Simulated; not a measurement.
# V_F-H (0) in a 54-atom cell of LiF (Fm-3m), part 2 of 2

Wanted: the geometry of V_F-H at charge 0 in LiF (Fm-3m), and the states that it brings. We take a cell of 54 host atoms with 1 F taken out and 1 H put in.

Plane-wave PAW DFT, PBEsol; relaxation and single points of a defect supercell.

So far. Step 2 (Relaxing the atoms, PBEsol): Neighbours of the added atoms: H54: Li9 1.73, F45 1.83, F43 1.86 Å.

## 3. Levels and charges at this geometry

Level of this step: plane-wave PAW DFT, PBEsol; single point of a neutral defect supercell on the structure relaxed with PBEsol; PAW set soft_1.

The relaxed structure is kept and the sampling changed to a 2×2×2 shifted mesh. This run also reports how far each state near the gap is spread, and the spin density at the nuclei.

The sampling is now a 2×2×2 shifted mesh.

Contents of q0_M2.point/input.yaml:

```yaml
crystal:
  checkpoint: "../q0_M2.relax.run"
  host: checkpoint
basis:
  ecutwfc: 420
  xc_grid: 2
hamiltonian:
  xc: pbesol
  pseudopotentials: { kind: paw, paw: { folder: soft_1 }, xc_functional: pbe }
kpoints:
  mp_grid: { grid: [2, 2, 2], shift: [0.5, 0.5, 0.5] }
magnetization:
  spin_polarized: true
  initial_magnetization: 2
  spin_locking: { lock_magnetization: hard }
scf:
  occupations: { method: fermi_dirac, width: 0.01 }
  max_iter: 100
output:
  forces: true
  eigenvalues: true
  charged_corrections:
    epsilon: 2.09
    static_epsilon: 9.46
    defect_position: [0.5, 0.5, 0.5]
  eigenstates: { localisation: true }
  populations: true
  efg: {}
  band_densities: [{ bands: [v1, v1] }, { bands: [c1, c1] }]
  write_density: true
  write_potential: true
  volumetric_format: npy
  elf: true
checkpoint:
  read: "../q0_M2.relax.run"
  write: "../q0_M2.point.run"
  compress: false
  write_wavefunctions: false
  write_every: 100000
```

Run with:

```console
$ dft run input.yaml --threads 4 --pin off --max-ram 7536MiB --backend cpu --events-out ev --progress --plain --runs-dir out
```

Numbers of over 12 decimals in the logs are rounded to 6 here.

Output:

```text
[...]
crystal.checkpoint: the structure is that of <dir>, a `relax` run, at its step 12: its result, under pbesol at a charge of 0 e; 54 atoms read, 0 with a starting moment; crystal.structure_sha256 for this input is
[...]
Crystal: 54 atoms, lattice volume = 434.138 Å³
Basis set: ecut = 420 eV, 8441 PW (Γ), exchange–correlation on 120×120×120 points (8 copies of the dense FFT grid, shifted against one another)
Bands: 187, of which v1, the nominal top of the filled ones, is band 132 counted from 1 (131 counted from 0)
Symmetry: 1 space group operations
[...]
k-points: 4 of 8 (time reversal used)
[...]
Starting moments: Σ|m| = 2 μB on 54 of 54 sites; this step starts from the density that it was given
[...]
SCF iter   7: F=-26384.356947 eV  HF=-26384.356947 eV  |F-HF|=1.39e-9  |Δ(HF+E_count)|=  5.82e-11  Δρ=5.68e-7 (↑4.82e-7 ↓5.68e-7)  dr2=4.75e-9  dr2_m=2.86e-10  M=2.000 μB ∫|m|=2.033 μB  ethr=2.20e-11  ⟨swp⟩=6.9  Hψ=6244  notcnv=0
SCF 1 converged in 7 iterations: F = -26384.356947 eV  dr2 = 4.75e-9
[...]
SCF converged after 7 iterations
Stability checked in part: among states of this total moment the steps that led to this state did not find it unstable. No probe was made; neither looks for a lower state of another moment (fixed_total_moment; see scf.lower_state_search)
Magnetization: 2.0000 μB (133.0000 up, 131.0000 down)
Absolute magnetization: 2.0324 μB (∫|ρ↑−ρ↓|, with the PAW one-centre terms)
[...]
Per-site moments (μB) at R_I (Å): [(4.379846913061816e-5, 0.824061), (0.000185395, 0.775055), (0.000518483, 0.796709), [... 51 left out ...]
Free energy (F): -26384.356947 eV
[...]
Internal energy: -26384.356947 eV  (E = F + TS)
E sigma→0 (E₀):  -26384.356947 eV
Fermi energy:    6.808745 (↑ 8.871689, ↓ 3.515449) eV
[...]
--- Forces (eV/Å), atoms counted from 1 ---
  atom   1  Li     0.00150401    -0.00089287    -0.00198681
  atom   2  F     -0.01132526    -0.00195123    -0.00135314
  [... 23 atoms left out ...]
  atom  26  F      0.00054149    -0.00573195     0.00368430
  [... 1 atom left out ...]
  atom  28  Li     0.00142903     0.00238747     0.02577437
  [... 2 atoms left out ...]
  atom  31  F     -0.00434675    -0.01038621     0.00675541
  atom  32  Li     0.00244811     0.02656271     0.00404979
  atom  33  F      0.01659762    -0.00349369     0.00713895
  atom  34  Li    -0.02238355     0.00006493     0.00136697
  [... 9 atoms left out ...]
  atom  44  Li     0.01208781     0.00047594    -0.00212723
  [... 1 atom left out ...]
  atom  46  Li     0.00252141    -0.01906552    -0.00083382
  [... 3 atoms left out ...]
  atom  50  Li     0.00576492    -0.00186182    -0.01496206
  [... 3 atoms left out ...]
  atom  54  H     -0.00135739    -0.02819347    -0.03094460
  max |Σ_I F_I| component: 1.55e-5 eV/Å
--- PAW observables at the nuclei: V_zz in 10²¹ V/m², potentials from the cell's mean, atoms counted from 1 ---
  [... 50 lines on atoms farther from the defect left out ...]
  atom  26  F  V_zz =    +0.228311   η = 0.8456   by run symmetry: allowed
            electrostatic potential = -734.562526 V   contact ρ = 3115.049437 e/Å³   contact ρ_s (e/Å³): all electrons +0.230584, valence +0.252699
  [... 2 lines on atoms farther from the defect left out ...]
  atom  28  Li V_zz =    -0.043819   η = 0.0802   by run symmetry: allowed
[...]
atom  31  F  V_zz =    +0.250369   η = 0.7071   by run symmetry: allowed
[...]
atom  32  Li V_zz =    -0.043836   η = 0.0832   by run symmetry: allowed
[...]
atom  33  F  V_zz =    +0.253820   η = 0.8743   by run symmetry: allowed
[...]
atom  34  Li V_zz =    -0.043640   η = 0.0748   by run symmetry: allowed
[...]
atom  44  Li V_zz =    -0.036609   η = 0.7303   by run symmetry: allowed
[...]
atom  46  Li V_zz =    -0.038769   η = 0.7370   by run symmetry: allowed
[...]
atom  50  Li V_zz =    -0.039465   η = 0.7040   by run symmetry: allowed
[...]
atom  54  H  V_zz =    +0.242344   η = 0.2488   by run symmetry: allowed
[...]
--- Band table (eV; the first three rows and the last of 8) ---
[...]
[... further k-points left out ...]
--- Löwdin populations: 54 sites ---
  site symbol       q [e]    m [muB]
     0     Li      2.2203     0.0007
     1      F      7.7195     0.0007
  [... 23 atoms left out ...]
    25      F      7.7215     0.0089
  [... 1 atom left out ...]
    27     Li      2.3143     0.1217
  [... 2 atoms left out ...]
    30      F      7.7215     0.0089
    31     Li      2.3141     0.1214
    32      F      7.7215     0.0089
    33     Li      2.3139     0.1212
  [... 9 atoms left out ...]
    43     Li      2.2749     0.0819
  [... 1 atom left out ...]
    45     Li      2.2728     0.0804
  [... 3 atoms left out ...]
    49     Li      2.2731     0.0809
  [... 3 atoms left out ...]
    53      H      1.1109     0.7014
  spilling = 0.006871 (of n_electrons = 264.000000)
--- Band densities, each state counted as filled ---
  window                                       electrons  max residual (eV)  cut levels
  bands: [v1, v1]                    1.000000 + 1.000000             3.4e-4           0
  bands: [c1, c1]                    1.000000 + 1.000000             5.3e-5           0
```

Run time: 65 s. Hardware: 4 threads of Arm Neoverse V1, shared host; peak memory 1.9 GiB.

Under PBEsol at a 2×2×2 shifted mesh the largest force component on this structure is 0.03 eV/Å.

States next to the filling edge at the first k-point, on the run's own zero (eigenstates.tsv). The participation number counts the atoms that a state is spread over, of 54; bands count from 0.

```csv
spin,band,energy (eV),occupation,participation,largest share on,share
down,125,0.662,1.00,15.9,F45,0.12
down,126,0.696,1.00,22.4,F20,0.07
down,127,0.715,1.00,18.9,F53,0.10
down,128,0.737,1.00,19.7,F53,0.12
down,129,0.793,1.00,25.6,F10,0.06
down,130,0.830,1.00,14.4,F53,0.14
down,131,6.194,0.00,3.9,H54,0.48
down,132,9.286,0.00,13.5,Li28,0.12
down,133,10.403,0.00,48.6,Li1,0.03
down,134,11.181,0.00,49.3,Li34,0.04
down,135,11.495,0.00,41.7,F24,0.04
up,127,0.692,1.00,19.0,F53,0.11
up,128,0.705,1.00,18.6,F53,0.15
up,129,0.776,1.00,25.6,F51,0.06
up,130,0.787,1.00,19.8,F47,0.10
up,131,3.951,1.00,4.2,H54,0.43
up,132,7.375,1.00,10.8,Li28,0.14
up,133,10.313,0.00,50.5,Li1,0.03
up,134,10.968,0.00,38.0,Li34,0.06
up,135,11.196,0.00,26.9,Li46,0.07
up,136,11.524,0.00,47.8,F2,0.04
up,137,11.577,0.00,45.3,F20,0.06
```

Under PBEsol at the first k-point of a 2×2×2 shifted mesh, the highest filled state is spin up, spread over 11 of 54 atoms, and the lowest empty one, 1.18 eV below it, is spin down, spread over 4 of 54 atoms.

Valence electrons by atom (Löwdin), nearest atoms first, with the excess over far atoms of the same element, which can also hold differences between inequivalent host sites (the log counts sites from 0):

| atom | distance from the centre (Å) | electrons | excess |
| --- | --- | --- | --- |
| H54 | 1.93 | 1.111 | - |
| Li44 | 2.04 | 2.275 | 0.052 |
| Li50 | 2.04 | 2.273 | 0.050 |
| Li32 | 2.06 | 2.314 | 0.091 |
| Li46 | 2.06 | 2.273 | 0.050 |
| Li34 | 2.06 | 2.314 | 0.091 |
| Li28 | 2.07 | 2.314 | 0.092 |
| F31 | 2.84 | 7.721 | 0.001 |

The largest moments in the atoms' spheres: H54 0.49, F45 0.10, F43 0.09, F39 0.09, Li28 0.02, Li32 0.02 μB.

Contact couplings A = (2/3) μ0 ge μB gN μN ρs / (2S h), for each element's most abundant magnetic isotope:

| atom | isotope | distance from the centre (Å) | contact spin density (e/Å³) | A (MHz) |
| --- | --- | --- | --- | --- |
| H54 | 1H | 1.93 | 1.92 | 636.7 |
| F45 | 19F | 2.94 | 1.19 | 370.0 |
| F43 | 19F | 2.91 | 1.07 | 335.0 |
| F39 | 19F | 2.92 | 1.06 | 331.8 |
| F10 | 19F | 2.87 | 0.280 | 87.4 |
| F12 | 19F | 2.88 | 0.279 | 86.9 |
| F16 | 19F | 2.87 | 0.279 | 86.9 |
| F31 | 19F | 2.84 | 0.231 | 72.0 |
| F22 | 19F | 2.85 | 0.231 | 72.0 |
| F26 | 19F | 2.84 | 0.231 | 71.9 |

Spin density in the ac plane at fractional y = 0.500, through the centre, with atoms of F within 0.45 Å of it.

Ten even steps from '0' (0.00 e/Å³) to '9' (0.31 e/Å³), each cell a mean:
```
000000000000000000000000
000000000000000000000000
000000000000000000000000
000000000000000000000000
000010000000000000000000
000000000000000000000000
000000000000000000000000
000000001111000000000000
000000011121100000000000
000000011222210000000000
000000001222221000133100
000010001222221110099100
000000000122222221026100
000000000112222234200000
000000000011111124520000
000000000000111112331000
000000000000000000111000
000000000000000000000000
000000000000000000141000
000000000000000000199100
000000000000000000014100
000000000000000000002100
000000000000000000000000
000000000000000000000000
```
Columns run along a (8.5 Å), rows up along c (8.5 Å). Atoms in or near the plane, at fractional coordinates: F at (0.16, 0.17), F at (0.16, 0.50), F at (0.16, 0.84), F at (0.49, 0.17), F at (0.49, 0.84), F at (0.83, 0.15), F at (0.83, 0.52), F at (0.83, 0.84).

Valence density in the ac plane at fractional y = 0.500, through the centre, with atoms of F within 0.45 Å of it. It is the smooth field of the valence electrons, not physical close to the nuclei.

Values in units of 1e0 e/Å³, 13 rows by 16 columns, each cell a mean:
```
0.2 0.6 0.7 0.2 0.1 0.1 0.5 0.8 0.3 0.1 0.1 0.3 0.8 0.5 0.1 0.1
0.2 2.4 7.7 3.0 0.3 0.1 1.1 6.5 5.4 0.6 0.1 0.5 4.2 7.1 1.5 0.1
0.1 0.8 5.3 5.3 0.8 0.1 0.3 3.3 6.6 1.7 0.2 0.2 1.7 6.9 3.3 0.4
0.1 0.1 0.3 0.6 0.3 0.1 0.1 0.2 0.5 0.4 0.1 0.1 0.1 0.4 0.6 0.2
0.1 0.3 0.2 0.1 0.1 0.1 0.1 0.1 0.1 0.1 0.1 0.2 0.5 0.4 0.1 0.1
0.2 1.9 4.3 1.2 0.1 0.1 0.1 0.1 0.1 0.1 0.1 0.4 3.1 5.9 1.4 0.1
0.1 1.5 8.5 6.1 0.7 0.1 0.1 0.1 0.1 0.1 0.1 0.2 1.6 7.5 4.1 0.4
0.1 0.2 0.9 1.7 0.6 0.1 0.1 0.1 0.1 0.1 0.1 0.2 0.3 0.6 0.8 0.3
0.1 0.1 0.1 0.1 0.1 0.1 0.1 0.1 0.1 0.1 0.1 0.2 0.2 0.1 0.1 0.1
0.2 1.1 1.8 0.5 0.1 0.1 0.7 1.8 0.8 0.1 0.1 0.3 0.8 0.6 0.1 0.1
0.2 2.1 9.3 5.1 0.5 0.1 0.9 7.3 7.7 1.0 0.1 0.4 3.6 7.7 2.0 0.2
0.1 0.3 2.6 3.6 0.8 0.1 0.2 1.7 4.1 1.4 0.2 0.1 1.1 5.9 3.6 0.4
0.1 0.1 0.1 0.3 0.2 0.1 0.1 0.1 0.2 0.3 0.1 0.1 0.1 0.4 0.5 0.2
```
Columns run along a (8.5 Å), rows up along c (8.5 Å). Atoms in or near the plane, at fractional coordinates: F at (0.16, 0.17), F at (0.16, 0.50), F at (0.16, 0.84), F at (0.49, 0.17), F at (0.49, 0.84), F at (0.83, 0.15), F at (0.83, 0.52), F at (0.83, 0.84).

Electrostatic potential energy in the ac plane at fractional y = 0.500, through the centre, with atoms of F within 0.45 Å of it. With pseudopotentials it is smooth inside the atoms' cores, unlike the true potential.

Ten even steps from '_' (-39 eV) to '@' (9 eV), each cell a mean:
```
@@@@@@@@@@@@@@@@@@@@@@@@@@@@@@@@@@@@@@@@@@@@@@@@
@@@@****%%@@@@@@@@@@****%%@@@@@@@@@@****%%@@@@@@
@@%%--..::##@@@@@@%%--..::##@@@@@@%%--..::##@@@@
@@@@==____--%%@@@@@@==____--%%@@@@@@==____--%%@@
@@@@##::__..##@@@@@@%%::__..##@@@@@@%%::__::##@@
@@@@@@%%++++%%@@@@@@@@%%++++%%@@@@@@@@%%++++%%@@
@@@@@@@@@@@@@@@@@@@@@@@@@@@@@@@@@@@@@@@@@@@@@@@@
@@@@@@@@@@@@@@@@@@@@@@@@@@@@@@@@@@@@@@@@@@@@@@@@
@@@@@@@@@@@@@@@@@@@@@@@@@@@@@@@@@@@@@@@@@@@@@@@@
@@@@##**%%@@@@@@@@@@@@@@@@@@@@@@@@@@**--**@@@@@@
@@%%--..::##@@@@@@@@@@@@@@@@@@@@@@@@==____==@@@@
@@@@==____--%%@@@@@@@@@@@@@@@@@@@@@@##..__..##@@
@@@@##::__::##@@@@@@@@@@@@@@@@@@@@@@@@++::::**@@
@@@@@@%%====%%@@@@@@@@@@@@@@@@@@@@@@@@@@####%%@@
@@@@@@@@@@@@@@@@@@@@@@@@@@@@@@@@@@@@%%@@@@@@@@@@
@@@@@@@@@@@@@@@@@@@@@@@@@@@@@@@@@@@@@@@@@@@@@@@@
@@@@@@@@@@@@@@@@@@@@@@@@@@@@@@@@@@@@@@@@@@@@@@@@
@@@@##**%%@@@@@@@@@@##**%%@@@@@@@@@@@@%%@@@@@@@@
@@%%--..::##@@@@@@%%--..--%%@@@@@@@@++--++@@@@@@
@@@@==____--%%@@@@@@--____--@@@@@@@@==____==@@@@
@@@@##::__..##@@@@@@##::__..##@@@@@@##..__..##@@
@@@@@@%%++==%%@@@@@@@@##====%%@@@@@@@@**::::**@@
@@@@@@@@@@@@@@@@@@@@@@@@@@@@@@@@@@@@@@@@%%##%%@@
@@@@@@@@@@@@@@@@@@@@@@@@@@@@@@@@@@@@@@@@@@@@@@@@
```
Columns run along a (8.5 Å; values clipped at the 3rd and 97th percentile), rows up along c (8.5 Å). Atoms in or near the plane, at fractional coordinates: F at (0.16, 0.17), F at (0.16, 0.50), F at (0.16, 0.84), F at (0.49, 0.17), F at (0.49, 0.84), F at (0.83, 0.15), F at (0.83, 0.52), F at (0.83, 0.84).

From the caveats of place-levels on the PBEsol run of this state at a 2×2×2 shifted mesh, each cut to its opening words:

- charge 0 (2 μB): its alignment with the host at atomic sites is doubtful: the cell is too small to show whether the defect's potential has decayed: take a larger one
- charge 0 (2 μB): its moments are held at its close (magnetization.spin_locking), by a field of 0.615 eV a Bohr magneton, and its energy and levels are of the state that this [...]

## 4. Summary of results

```yaml
charge: 0
total_moment: 2.00 μB, locked in the input
energy_over_the_lowest_state_of_this_charge_uncorrected: 5.61 eV
energy_gained_in_the_first_finished_relaxation_of_this_state_as_set_up: 2.45 eV, from the start as set up
largest_displacement_from_the_places_given_at_the_start: 1.76 Å
atoms_nearest_to_the_centre: H 1.93, Li 2.04, Li 2.04, Li 2.06, Li 2.06, Li 2.06, Li 2.07 Å
highest_filled_state_at_the_first_k_point: spin up, spread over 11 of 54 atoms
lowest_empty_state_at_the_first_k_point: 1.18 eV below it, spin down, spread over 4 of 54 atoms
largest_contact_hyperfine_coupling: 637 MHz (1H, H54)
```

At charge 0 the cell relaxes by 2.45 eV from its start (a figure that depends in part on that start) in its first finished relaxation; after the last one (PBEsol) atoms stand up to 1.76 Å from the places given at the start; at the first k-point the highest filled state is spread over 11 of 54 atoms and the lowest empty one lies 1.18 eV below it. place-levels (PBEsol) holds charge 0 at 0 μB (lowest) and 2 μB (5.61 eV over the lowest), and puts (+1/0) at 1.90 eV above the valence top, with a gap of 9.06 eV. Another run of this charge, with another spin or start, lies 5.61 eV lower under PBEsol at a 2×2×2 shifted mesh, so this is not the ground state. The energy fell by 2.449 eV from the randomly displaced start; against the sites as typed, H54 ends farthest off, by 1.76 Å, once the mean shift is taken out. What this leaves open: the images are only 8.5 Å apart; PBEsol makes the gap too small and tends to spread out bound carriers.

[Logs are printed without paths, hosts, clocks, repeated set-up lines and the standing remarks that a program may print on its own settings, such as how far it seeks lower states.]

[Hosts, paths, dates, database ids (printed as entryN), source tags and the programs' standing remarks are cut or masked in the printed files.]

[A defect's name tells the site on which it was built; relaxed atoms can leave that site.]

[For some hosts the program warned that the k-mesh of the response run may be too coarse for force constants and the static dielectric constant; such warnings are not shown here.]
